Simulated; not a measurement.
# F_i (4-fold void) in ScF3 (Pm-3m), charge 0

Wanted: the geometry of F_i (4-fold void) at charge 0 in ScF3 (Pm-3m), and the states that it brings. We take a cell of 48 host atoms with 1 F put in.

Method: plane-wave PAW DFT, PBEsol; relaxation and single points of a defect supercell.

## 1. Starting point

The cell holds 49 atoms: 12 Sc and 37 F. Its edges and angles: a = 8.990 Å, b = 8.990 Å, c = 11.372 Å, α = 71.6°, β = 71.6°, γ = 66.4°. It derives from ScF3 (space group Pm-3m). Nearest the centre at fractional (0.251, 0.749, 0.375): F49 at 0.00 Å, F20 at 2.00 Å, F11 at 2.00 Å, F9 at 2.02 Å, F21 at 2.02 Å, Sc5 at 2.83 Å, Sc3 at 2.84 Å, Sc6 at 2.84 Å.

Coordinates:

```xyz
49
Lattice="-2.8429 4.9241 6.9636 5.6859 0.0000 6.9636 5.6859 9.8483 0.0000" Properties=species:S:1:pos:R:3 pbc="T T T"
Sc    0.0000    0.0000    0.0000
Sc    2.8429    1.6414    2.3212
Sc    5.6859    3.2828    4.6424
Sc    0.0000    3.2828    4.6424
Sc    2.8429    4.9241    6.9636
Sc    5.6859    6.5655    9.2847
F     1.4215    0.8207    1.1606
F     4.2644    2.4621    3.4818
F     7.1074    4.1034    5.8030
F     1.4215    4.1034    5.8030
F     4.2644    5.7448    8.1241
F     4.2644    2.4621   10.4453
F     0.0000    4.9241    3.4818
F     2.8430    6.5655    5.8030
F     2.8430    3.2828    8.1241
F     0.0000    8.2069    8.1241
F     0.0000    4.9241   10.4453
F     2.8430    6.5655   12.7665
F     1.4215    2.4621    3.4818
F     4.2644    4.1034    5.8030
F     7.1074    5.7448    8.1241
F    -1.4215    4.1034    5.8030
F     1.4215    5.7448    8.1241
F     4.2644    7.3862   10.4453
Sc    2.8429    4.9241    0.0000
Sc    5.6859    6.5655    2.3212
Sc    8.5288    8.2069    4.6424
Sc    2.8429    8.2069    4.6424
Sc    5.6859    9.8483    6.9636
Sc    8.5288   11.4896    9.2847
F     4.2644    5.7448    1.1606
F     7.1074    7.3862    3.4818
F     9.9503    9.0276    5.8030
F     4.2644    9.0276    5.8030
F     7.1074   10.6690    8.1241
F     7.1074    7.3862   10.4453
F     2.8430    9.8483    3.4818
F     5.6859   11.4896    5.8030
F     5.6859    8.2069    8.1241
F     2.8430   13.1310    8.1241
F     2.8430    9.8483   10.4453
F     5.6859   11.4896   12.7665
F     4.2644    7.3862    3.4818
F     7.1074    9.0276    5.8030
F     9.9503   10.6689    8.1241
F     1.4215    9.0276    5.8030
F     4.2644   10.6689    8.1241
F     7.1074   12.3103   10.4453
F     5.6749    4.9241    6.9636
```

Known beforehand: the electronic dielectric constant, 2.25, and the static one, 8.33, computed on the host (DFPT, PBEsol).

The cell's shortest repeat is 9.0 Å.

Spin is on, and the cell's moment is fixed at 1 μB.

## 2. Geometry, PBEsol

Each atom starts 0.05 Å or so off its site in a random direction. Forces are taken at the zone centre alone. The electron count is odd, so at least one spin is unpaired; this run locks the moment at 1 μB.

q0_M1.relax/input.yaml

```yaml
crystal:
  lattice:
    - [-2.84294526, 4.92412568, 6.96355379]
    - [5.68589051, 5.0e-08, 6.96355382]
    - [2.84294526, 4.92412563, -4.0e-08]
  atoms:
    - { symbol: Sc, position: [0.0, 0.0, 0.0] }
    - { symbol: Sc, position: [0.0, 0.33333333, 0.33333333] }
    - { symbol: Sc, position: [0.0, 0.66666667, 0.66666667] }
    - { symbol: Sc, position: [0.5, 0.16666667, 0.16666667] }
    - { symbol: Sc, position: [0.5, 0.5, 0.5] }
    - { symbol: Sc, position: [0.5, 0.83333333, 0.83333333] }
    - { symbol: F, position: [1.13e-06, 0.16666553, 0.1666678] }
    - { symbol: F, position: [1.13e-06, 0.49999887, 0.50000113] }
    - { symbol: F, position: [1.13e-06, 0.8333322, 0.83333447] }
    - { symbol: F, position: [0.50000113, 0.3333322, 0.33333447] }
    - { symbol: F, position: [0.50000113, 0.66666553, 0.6666678] }
    - { symbol: F, position: [0.50000113, 0.99999887, 1.13e-06] }
    - { symbol: F, position: [0.49999887, 1.13e-06, 0.50000113] }
    - { symbol: F, position: [0.49999887, 0.33333447, 0.83333447] }
    - { symbol: F, position: [0.49999887, 0.6666678, 0.1666678] }
    - { symbol: F, position: [0.99999887, 0.1666678, 0.6666678] }
    - { symbol: F, position: [0.99999887, 0.50000113, 1.13e-06] }
    - { symbol: F, position: [0.99999887, 0.83333447, 0.33333447] }
    - { symbol: F, position: [0.25, 0.25, 0.24999773] }
    - { symbol: F, position: [0.25, 0.58333333, 0.58333107] }
    - { symbol: F, position: [0.25, 0.91666667, 0.9166644] }
    - { symbol: F, position: [0.75, 0.08333333, 0.08333107] }
    - { symbol: F, position: [0.75, 0.41666667, 0.4166644] }
    - { symbol: F, position: [0.75, 0.75, 0.74999773] }
  supercell: [1, 1, 2]
  defects:
    - { interstitial: { symbol: F, position: [0.250965, 0.749035, 0.374517] } }
basis:
  ecutwfc: 420
  xc_grid: 2
hamiltonian:
  xc: pbesol
kpoints:
  mp_grid: { grid: [1, 1, 1] }
magnetization:
  spin_polarized: true
  initial_magnetization: 1
  spin_locking: { lock_magnetization: hard }
scf:
  occupations: { method: fixed }
  max_iter: 100
output:
  forces: true
  charged_corrections: { epsilon: 2.25, static_epsilon: 8.33 }
relax:
  f_tol: 0.02
  max_steps: 80
  random_displacement: { amplitude: 0.05, seed: 3555 }
checkpoint:
  write: "../q0_M1.relax.run"
  compress: false
  write_wavefunctions: true
  write_every: 100000
```

On the command line:

```sh
dft run input.yaml --threads 4 --pin off --max-ram 6594MiB --backend cpu --events-out ev --progress --plain --runs-dir out
```

Numbers of over 12 decimals in the logs are rounded to 6 here.

The program printed:

```text
[... repeated set-up lines and file paths are left out, and long positions are rounded to six places ...]
Engine: dft, aarch64-unknown-linux-gnu
Pseudopotentials: kind: paw
Pseudopotential: Sc, paw, valence charge 11, recommended cutoff 420 eV (normal), Sc.paw
Pseudopotential: F, paw, valence charge 7, recommended cutoff 420 eV (normal), F.paw
Functional definition: PBEsol
  exchange = pbesol_x
  correlation = pbesol_c
Crystal: 49 atoms, lattice volume = 779.863 Å³
Basis set: ecut = 420 eV, 15171 PW (Γ), exchange–correlation on 128×128×160 points (8 copies of the dense FFT grid, shifted against one another)
Bands: 245, of which v1, the nominal top of the filled ones, is band 196 counted from 1 (195 counted from 0)
Symmetry: 1 space group operations
k-points: 1
Non-local potential: Sc, projectors of the file, l = 0: 3, l = 1: 2, l = 2: 3, l = 3: 1
Non-local potential: F, projectors of the file, l = 0: 2, l = 1: 2, l = 2: 1
PAW form: soft (Blöchl's): semilocal exchange-correlation on the pseudo side does not see the compensation charge
PAW frozen core: Sc, regenerated for the run's functional, and the local potential with it (the file was generated under x = pbe(κ = 0.804, μ = 0.219515), c = pbe(β = 0.066725))
PAW frozen core: F, regenerated for the run's functional, and the local potential with it (the file was generated under x = pbe(κ = 0.804, μ = 0.219515), c = pbe(β = 0.066725))
PAW one-centre angular grid: Sc, 590 points (default); XC on 64 Gauss nodes
PAW one-centre angular grid: F, 110 points (default); XC on 64 Gauss nodes
Initial density: superposition of atomic densities (chi_scale 0.1, normalization cell, long waves kept (reshape's long-wave potential 0.31 eV rms))
Starting moments: Σ|m| = 1 μB on 49 of 49 sites
Initial wavefunctions: pseudopotential atomic-orbital guess
Functional: x = pbesol(κ = 0.804, μ = 0.123457), c = pbesol(β = 0.046)
SCF iter   1: F=—  HF=-55067.615213 eV  |F-HF|=—  |Δ(HF+E_count)|=         —  Δρ=9.17e-2 (↑9.17e-2 ↓8.83e-2)  dr2=3.99e2  dr2_m=7.25e-2  M=1.000 μB ∫|m|=1.048 μB  β_m=0.30  ethr=3.10e-3  ⟨swp⟩=3.0  Hψ=1352  notcnv=0  defer=88
preconditioner: auto → Resta (q_TF=auto, 2.432 Å⁻¹)  ε∞=5.8  [insulator: Δε(μ)=0.006 eV  Ē_g=10.410 eV  n_scr=198 (ndim 8)  ℏωp=22.8 eV  f_vac=0.185  ε∞_Penn≈5.8]
spin=Collinear: Resta preconditioning applied to the charge; magnetization (m = ρ↑ − ρ↓) channel mixes plain (no charge-response kernel on spin).
SCF iter   2: F=—  HF=-55047.824388 eV  |F-HF|=—  |Δ(HF+E_count)|=    1.98e1  Δρ=4.54e-2 (↑4.22e-2 ↓4.54e-2)  dr2=4.95e1  dr2_m=4.34e-1  M=1.000 μB ∫|m|=1.051 μB  β_m=0.27  ethr=3.10e-3  ⟨swp⟩=3.0  Hψ=1155  notcnv=0  defer=90
SCF iter   3: F=—  HF=-55039.516504 eV  |F-HF|=—  |Δ(HF+E_count)|=    8.31e0  Δρ=2.66e-2 (↑2.66e-2 ↓2.41e-2)  dr2=1.82e1  dr2_m=4.11e-1  M=1.000 μB ∫|m|=1.075 μB  β_m=0.52  ethr=3.10e-3  ⟨swp⟩=3.0  Hψ=938  notcnv=0  defer=90
SCF iter   4: F=—  HF=-55037.658155 eV  |F-HF|=—  |Δ(HF+E_count)|=    1.86e0  Δρ=2.90e-2 (↑1.26e-2 ↓2.90e-2)  dr2=7.06e0  dr2_m=1.14e0  M=1.000 μB ∫|m|=1.157 μB  β_m=0.48  ethr=3.10e-3  ⟨swp⟩=3.5  Hψ=839  notcnv=0  defer=91
SCF iter   5: F=—  HF=-55036.630605 eV  |F-HF|=—  |Δ(HF+E_count)|=    1.03e0  Δρ=1.53e-2 (↑4.79e-3 ↓1.53e-2)  dr2=1.91e0  dr2_m=4.11e-1  M=1.000 μB ∫|m|=1.149 μB  β_m=0.73  ethr=1.81e-3  ⟨swp⟩=2.0  Hψ=794  notcnv=0  defer=87
SCF iter   6: F=—  HF=-55036.538841 eV  |F-HF|=—  |Δ(HF+E_count)|=   9.18e-2  Δρ=2.88e-3 (↑2.17e-3 ↓2.88e-3)  dr2=2.63e-1  dr2_m=9.00e-3  M=1.000 μB ∫|m|=1.111 μB  β_m=0.77  ethr=4.89e-4  ⟨swp⟩=2.0  Hψ=798  notcnv=0  defer=92
SCF iter   7: F=—  HF=-55036.599215 eV  |F-HF|=—  |Δ(HF+E_count)|=   6.04e-2  Δρ=4.82e-3 (↑1.82e-3 ↓4.82e-3)  dr2=1.57e-1  dr2_m=3.98e-2  M=1.000 μB ∫|m|=1.107 μB  β_m=0.89  ethr=6.73e-5  ⟨swp⟩=2.5  Hψ=687  notcnv=0  defer=94
SCF iter   8: F=—  HF=-55036.666328 eV  |F-HF|=—  |Δ(HF+E_count)|=   6.71e-2  Δρ=4.00e-3 (↑2.09e-3 ↓4.00e-3)  dr2=1.43e-1  dr2_m=1.81e-2  M=1.000 μB ∫|m|=1.106 μB  β_m=0.69  ethr=4.02e-5  ⟨swp⟩=2.5  Hψ=698  notcnv=0  defer=94
SCF iter   9: F=—  HF=-55036.659929 eV  |F-HF|=—  |Δ(HF+E_count)|=   6.40e-3  Δρ=1.94e-3 (↑8.03e-4 ↓1.94e-3)  dr2=2.99e-2  dr2_m=6.49e-3  M=1.000 μB ∫|m|=1.104 μB  β_m=0.65  ethr=3.65e-5  ⟨swp⟩=2.0  Hψ=816  notcnv=0  defer=95
SCF iter  10: F=—  HF=-55036.661790 eV  |F-HF|=—  |Δ(HF+E_count)|=   1.86e-3  Δρ=5.21e-4 (↑2.62e-4 ↓5.21e-4)  dr2=3.24e-3  dr2_m=3.24e-4  M=1.000 μB ∫|m|=1.100 μB  β_m=0.73  ethr=7.64e-6  ⟨swp⟩=3.0  Hψ=675  notcnv=0  defer=95
SCF iter  11: F=—  HF=-55036.663212 eV  |F-HF|=—  |Δ(HF+E_count)|=   1.42e-3  Δρ=1.88e-4 (↑1.47e-4 ↓1.88e-4)  dr2=1.12e-3  dr2_m=2.10e-5  M=1.000 μB ∫|m|=1.100 μB  β_m=0.72  ethr=8.28e-7  ⟨swp⟩=2.0  Hψ=793  notcnv=0  defer=95
SCF iter  12: F=—  HF=-55036.663085 eV  |F-HF|=—  |Δ(HF+E_count)|=   1.27e-4  Δρ=4.17e-4 (↑7.98e-5 ↓4.17e-4)  dr2=7.84e-4  dr2_m=2.93e-4  M=1.000 μB ∫|m|=1.100 μB  β_m=0.73  ethr=2.88e-7  ⟨swp⟩=2.0  Hψ=685  notcnv=0  defer=95
SCF iter  13: F=—  HF=-55036.663022 eV  |F-HF|=—  |Δ(HF+E_count)|=   6.39e-5  Δρ=1.83e-4 (↑3.75e-5 ↓1.83e-4)  dr2=1.76e-4  dr2_m=5.61e-5  M=1.000 μB ∫|m|=1.100 μB  β_m=0.86  ethr=2.00e-7  ⟨swp⟩=2.0  Hψ=673  notcnv=0  defer=95
SCF iter  14: F=—  HF=-55036.663015 eV  |F-HF|=—  |Δ(HF+E_count)|=   6.14e-6  Δρ=4.93e-5 (↑3.69e-5 ↓4.93e-5)  dr2=3.58e-5  dr2_m=1.99e-6  M=1.000 μB ∫|m|=1.100 μB  β_m=0.76  ethr=4.50e-8  ⟨swp⟩=2.0  Hψ=668  notcnv=0  defer=95
SCF iter  15: F=—  HF=-55036.663011 eV  |F-HF|=—  |Δ(HF+E_count)|=   4.38e-6  Δρ=4.64e-5 (↑8.76e-6 ↓4.64e-5)  dr2=7.52e-6  dr2_m=3.77e-6  M=1.000 μB ∫|m|=1.100 μB  β_m=0.88  ethr=2.56e-9  ⟨swp⟩=2.0  Hψ=1417  notcnv=0
SCF iter  16: F=—  HF=-55036.663012 eV  |F-HF|=—  |Δ(HF+E_count)|=   1.11e-6  Δρ=2.75e-5 (↑5.73e-6 ↓2.75e-5)  dr2=3.14e-6  dr2_m=1.24e-6  M=1.000 μB ∫|m|=1.100 μB  β_m=0.94  ethr=1.92e-9  ⟨swp⟩=3.0  Hψ=1143  notcnv=0
SCF iter  17: F=-55036.663011 eV  HF=-55036.663012 eV  |F-HF|=9.89e-7  |Δ(HF+E_count)|=   2.56e-7  Δρ=8.55e-6 (↑7.65e-6 ↓8.55e-6)  dr2=1.36e-6  dr2_m=1.56e-8  M=1.000 μB ∫|m|=1.100 μB  ethr=8.02e-10  ⟨swp⟩=3.0  Hψ=1172  notcnv=0
SCF 1 converged in 17 iterations: F = -55036.663011 eV  dr2 = 1.36e-6
  greatest PAW one-centre occupation: 0.998 electrons in one spin orbital (limit 2), on the Sc atom at site 24 (counted from 0), in its partial waves of l = 0
relax step   1: F+E_penalty+E_count = -55036.66301139 eV  Δ(F+E_penalty+E_count) = +0.000e0 eV  max|allowed force component| = 2.271e0 eV/Å  Δτ_max = 0.0000 Å  (17 SCF iters, dr2 threshold 1.00e-5 eV, accepted)
[... the SCF cycles and remarks between the steps are left out from here to the last step ...]
relax step   2: F+E_penalty+E_count = -55037.97773322 eV  Δ(F+E_penalty+E_count) = -1.315e0 eV  max|allowed force component| = 1.054e0 eV/Å  Δτ_max = 0.1974 Å  (7 SCF iters, dr2 threshold 1.00e-4 eV, accepted)
relax step   3: F+E_penalty+E_count = -55038.44073294 eV  Δ(F+E_penalty+E_count) = -4.630e-1 eV  max|allowed force component| = 6.773e-1 eV/Å  Δτ_max = 0.2000 Å  (7 SCF iters, dr2 threshold 6.95e-5 eV, accepted)
relax step   4: F+E_penalty+E_count = -55038.58621064 eV  Δ(F+E_penalty+E_count) = -1.455e-1 eV  max|allowed force component| = 2.458e-1 eV/Å  Δτ_max = 0.1949 Å  (6 SCF iters, dr2 threshold 9.89e-5 eV, accepted)
relax step   5: F+E_penalty+E_count = -55038.63525692 eV  Δ(F+E_penalty+E_count) = -4.905e-2 eV  max|allowed force component| = 1.453e-1 eV/Å  Δτ_max = 0.0617 Å  (7 SCF iters, dr2 threshold 7.96e-6 eV, accepted)
relax step   6: F+E_penalty+E_count = -55038.70050707 eV  Δ(F+E_penalty+E_count) = -6.525e-2 eV  max|allowed force component| = 3.199e-1 eV/Å  Δτ_max = 0.2000 Å  (9 SCF iters, dr2 threshold 2.78e-6 eV, accepted)
relax step   7: F+E_penalty+E_count = -55038.80417310 eV  Δ(F+E_penalty+E_count) = -1.037e-1 eV  max|allowed force component| = 4.505e-1 eV/Å  Δτ_max = 0.2000 Å  (8 SCF iters, dr2 threshold 3.58e-5 eV, accepted)
relax step   8: F+E_penalty+E_count = -55038.88343353 eV  Δ(F+E_penalty+E_count) = -7.926e-2 eV  max|allowed force component| = 4.129e-1 eV/Å  Δτ_max = 0.1365 Å  (7 SCF iters, dr2 threshold 1.00e-4 eV, accepted)
relax step   9: F+E_penalty+E_count = -55038.97122578 eV  Δ(F+E_penalty+E_count) = -8.779e-2 eV  max|allowed force component| = 1.540e-1 eV/Å  Δτ_max = 0.1948 Å  (7 SCF iters, dr2 threshold 1.00e-4 eV, accepted)
relax step  10: F+E_penalty+E_count = -55039.03016165 eV  Δ(F+E_penalty+E_count) = -5.894e-2 eV  max|allowed force component| = 9.596e-2 eV/Å  Δτ_max = 0.2000 Å  (8 SCF iters, dr2 threshold 3.29e-6 eV, accepted)
relax step  11: F+E_penalty+E_count = -55039.03200074 eV  Δ(F+E_penalty+E_count) = -1.839e-3 eV  max|allowed force component| = 8.041e-2 eV/Å  Δτ_max = 0.0559 Å  (8 SCF iters, dr2 threshold 1.28e-6 eV, accepted)
relax step  12: F+E_penalty+E_count = -55039.03373077 eV  Δ(F+E_penalty+E_count) = -1.730e-3 eV  max|allowed force component| = 2.848e-2 eV/Å  Δτ_max = 0.0192 Å  (6 SCF iters, dr2 threshold 2.51e-6 eV, accepted)
relax step  13: F+E_penalty+E_count = -55039.03383076 eV  Δ(F+E_penalty+E_count) = -9.999e-5 eV  max|allowed force component| = 2.738e-2 eV/Å  Δτ_max = 0.0062 Å  (7 SCF iters, accepted)
SCF iter   1: F=—  HF=-55039.032643 eV  |F-HF|=—  |Δ(HF+E_count)|=         —  Δρ=1.44e-4 (↑8.11e-5 ↓1.44e-4)  dr2=1.58e-4  dr2_m=3.58e-5  M=1.000 μB ∫|m|=1.107 μB  β_m=0.30  ethr=3.09e-7  ⟨swp⟩=4.0  Hψ=1036  notcnv=0  defer=90
SCF iter   2: F=—  HF=-55039.032637 eV  |F-HF|=—  |Δ(HF+E_count)|=   5.30e-6  Δρ=9.54e-5 (↑5.55e-5 ↓9.54e-5)  dr2=6.04e-5  dr2_m=1.73e-5  M=1.000 μB ∫|m|=1.107 μB  β_m=0.54  ethr=4.04e-8  ⟨swp⟩=1.5  Hψ=525  notcnv=0  defer=90
SCF iter   3: F=—  HF=-55039.033920 eV  |F-HF|=—  |Δ(HF+E_count)|=   1.28e-3  Δρ=3.72e-5 (↑1.51e-5 ↓3.72e-5)  dr2=1.18e-5  dr2_m=1.98e-6  M=1.000 μB ∫|m|=1.107 μB  β_m=0.49  ethr=1.54e-8  ⟨swp⟩=2.0  Hψ=767  notcnv=0  defer=90
SCF iter   4: F=—  HF=-55039.033919 eV  |F-HF|=—  |Δ(HF+E_count)|=   1.21e-6  Δρ=1.05e-5 (↑6.87e-6 ↓1.05e-5)  dr2=1.22e-6  dr2_m=1.68e-7  M=1.000 μB ∫|m|=1.107 μB  β_m=0.53  ethr=3.03e-9  ⟨swp⟩=2.0  Hψ=695  notcnv=0  defer=90
SCF iter   5: F=—  HF=-55039.033919 eV  |F-HF|=—  |Δ(HF+E_count)|=   4.08e-8  Δρ=3.51e-6 (↑2.98e-6 ↓3.51e-6)  dr2=2.56e-7  dr2_m=1.17e-8  M=1.000 μB ∫|m|=1.107 μB  β_m=0.53  ethr=3.12e-10  ⟨swp⟩=2.0  Hψ=791  notcnv=0  defer=90
SCF iter   6: F=-55039.033919 eV  HF=-55039.033919 eV  |F-HF|=5.55e-9  |Δ(HF+E_count)|=   6.66e-9  Δρ=1.03e-6 (↑8.47e-7 ↓1.03e-6)  dr2=4.22e-8  dr2_m=6.73e-10  M=1.000 μB ∫|m|=1.107 μB  ethr=2.56e-11  ⟨swp⟩=3.0  Hψ=1280  notcnv=0
SCF 14 converged in 6 iterations: F = -55039.033919 eV  dr2 = 4.22e-8
relax step  14: F+E_penalty+E_count = -55039.03391918 eV  Δ(F+E_penalty+E_count) = -8.843e-5 eV  max|allowed force component| = 2.737e-3 eV/Å  Δτ_max = 0.0030 Å  (6 SCF iters, accepted)
NSCF: frozen V_eff on 1 k-points
the band table was solved once a step of the walk had ended and its energy, with any forces and stress, was formed, with the checks that follow a solve (1998 applications of the Hamiltonian). They found nothing against the state; [...]
SCF converged after 6 iterations
Stability checked in part: among states of this total moment the steps that led to this state did not find it unstable. No probe was made; neither looks for a lower state of another moment (fixed_total_moment; see scf.lower_state_search)
Magnetization: 1.0000 μB (196.0000 up, 195.0000 down)
Absolute magnetization: 1.1081 μB (∫|ρ↑−ρ↓|, with the PAW one-centre terms)
Spin contamination: 0.0025 ħ² per cell (⟨S²⟩ above its minimum at these occupations)
Per-site moments (μB) at R_I (Å): [(-7.458639631582721e-6, 0.827457), (-5.897211191406667e-5, 0.828588), (-0.00281981, 0.825579), [... 46 left out ...]
Free energy (F): -55039.033919 eV
Harris-Foulkes:  -55039.033919 eV  (|F-HF|=5.55e-9)
Internal energy: -55039.033919 eV  (E = F + TS)
E sigma→0 (E₀):  -55039.033919 eV
Fermi energy:    -0.265849 (↑ -0.294279, ↓ -0.265849) eV
--- Per-component energies (eV) ---
  E_band       = -4714.523854
  E_kinetic    = 10761.556853
  E_local      = -40756.399106  (includes V_loc(G=0)·N_el)
  E_nonlocal   = 3664.431292
  E_hartree    = 15353.482498
  E_xc         = -4156.991914
  E_vxc        = -5303.690124  (∫ρ·V_xc dr)
  E_paw        = -18326.286520  (= ΣΔE_a)
  E_vpaw       = -3787.462668  (= ΣTr[D̂ρ^β])
  E_aug_tail   = 0.076290  (compensation charges beyond the density's cutoff)
  E_ewald      = -21582.021990
  E_core_change = 3.118678  (= ΣΔE_core)
  E_smearing   = -0.000000  (= −TS)
  E_closure    = 0.000000  (closes the sum)
  Σ components = -55039.033919   (vs F -55039.033919, Δ=0.00e0)
--- Forces (eV/Å), atoms counted from 1 ---
  atom   1  Sc     0.00056429     0.00046089    -0.00017750
  atom   2  Sc    -0.00018976     0.00030798    -0.00106575
  atom   3  Sc     0.00131173     0.00007900     0.00022543
  [... 1 atom left out ...]
  atom   5  Sc     0.00008118     0.00108725     0.00066311
  atom   6  Sc     0.00056697    -0.00099395    -0.00013993
  [... 2 atoms left out ...]
  atom   9  F      0.00043509     0.00028255     0.00033394
  [... 1 atom left out ...]
  atom  11  F     -0.00055509    -0.00015444    -0.00027270
  [... 3 atoms left out ...]
  atom  15  F     -0.00014582    -0.00105615     0.00053900
  [... 4 atoms left out ...]
  atom  20  F      0.00015206     0.00030425     0.00015386
  atom  21  F      0.00045902    -0.00036736    -0.00037141
  [... 3 atoms left out ...]
  atom  25  Sc    -0.00273732    -0.00093979     0.00089148
  [... 23 atoms left out ...]
  atom  49  F     -0.00031545    -0.00034507    -0.00022736
  max |Σ_I F_I| component: 2.51e-5 eV/Å
--- Band table (eV) ---
  k-point 0 ↑: bands = ["-46.1857", "-46.1837", "-46.0115", "-46.0107", [... 237 left out ...] "8.6758", "8.7729", "8.7743", "8.8620"]
  k-point 0 ↓: bands = ["-46.1896", "-46.1878", "-46.0116", "-46.0108", [... 237 left out ...] "8.6923", "8.7751", "8.7757", "8.8624"]
--- Relaxed structure (14 steps of the walk, 14 accepted, 0 SCFs on fresh bases) ---
  F+E_penalty+E_count = -55039.03391918 eV   max|allowed force component| = 2.737e-3 eV/Å
  atoms:
    - { symbol: Sc, position: [0.004767, -0.001253, -0.000669] }
    - { symbol: Sc, position: [0.003016, 0.332652, 0.166766] }
    - { symbol: Sc, position: [0.004003, 0.664960, 0.332981] }
    [... 1 atom left out ...]
    - { symbol: Sc, position: [0.501479, 0.498562, 0.249615] }
    - { symbol: Sc, position: [0.505366, 0.831504, 0.416012] }
    [... 2 atoms left out ...]
    - { symbol: F, position: [-0.113324, 0.868117, 0.434352] }
    [... 1 atom left out ...]
    - { symbol: F, position: [0.476744, 0.673245, 0.337927] }
    [... 3 atoms left out ...]
    - { symbol: F, position: [0.505827, 0.666102, 0.083435] }
    [... 4 atoms left out ...]
    - { symbol: F, position: [0.254255, 0.560001, 0.279353] }
    - { symbol: F, position: [0.258108, 0.938060, 0.470278] }
    [... 3 atoms left out ...]
    - { symbol: Sc, position: [0.006710, -0.001935, 0.499059] }
    [... 23 atoms left out ...]
    - { symbol: F, position: [0.124038, 0.794837, 0.397750] }
```

The job ended after 97 s (4 threads of Arm Neoverse V2, shared host; peak memory 1.4 GiB; 6.3 min of CPU time).

Relaxation path:

```tsv
step	energy less that of the first step (eV)	largest force component (eV/Å)
1	0.0000	2.2706
2	-1.3147	1.0544
3	-1.7777	0.6773
4	-1.9232	0.2458
5	-1.9722	0.1453
6	-2.0375	0.3199
7	-2.1412	0.4505
8	-2.2204	0.4129
9	-2.3082	0.1540
10	-2.3672	0.0960
11	-2.3690	0.0804
12	-2.3707	0.0285
13	-2.3708	0.0274
14	-2.3709	0.0027
```

The atoms that moved most (Å, from the sites as typed, ahead of the random displacement, the mean shift of all atoms taken out):

```tsv
atom	dx	dy	dz	length
F49	0.753	-0.399	-0.566	1.023
F9	0.621	-0.387	-0.548	0.914
F21	0.167	0.154	0.205	0.306
F24	-0.225	-0.121	-0.157	0.300
F46	0.156	0.136	0.182	0.276
F20	-0.215	-0.104	-0.134	0.273
F36	-0.188	0.106	0.164	0.271
F11	0.130	-0.073	-0.117	0.189
```

The largest force component ends at 0.0027 eV/Å, within the tolerance of 0.02 eV/Å. The energy fell by 2.37 eV, counted from the randomly displaced start.

Neighbours of F49 at the end:

```tsv
atom	distance (Å)
F9	1.910
Sc25	2.191
Sc3	2.264
F21	2.516
F20	2.542
F11	2.836
F16	2.903
F42	2.921
F41	2.946
F18	2.970
```

[end of part 1 of 2]

[Logs are printed without paths, hosts, clocks, repeated set-up lines and the standing remarks that a program may print on its own settings, such as how far it seeks lower states.]

[Hosts, paths, dates, database ids (printed as entryN), source tags and the programs' standing remarks are cut or masked in the printed files.]

[A defect's name tells the site on which it was built; relaxed atoms can leave that site.]

[For some hosts the program warned that the k-mesh of the response run may be too coarse for force constants and the static dielectric constant; such warnings are not shown here.]
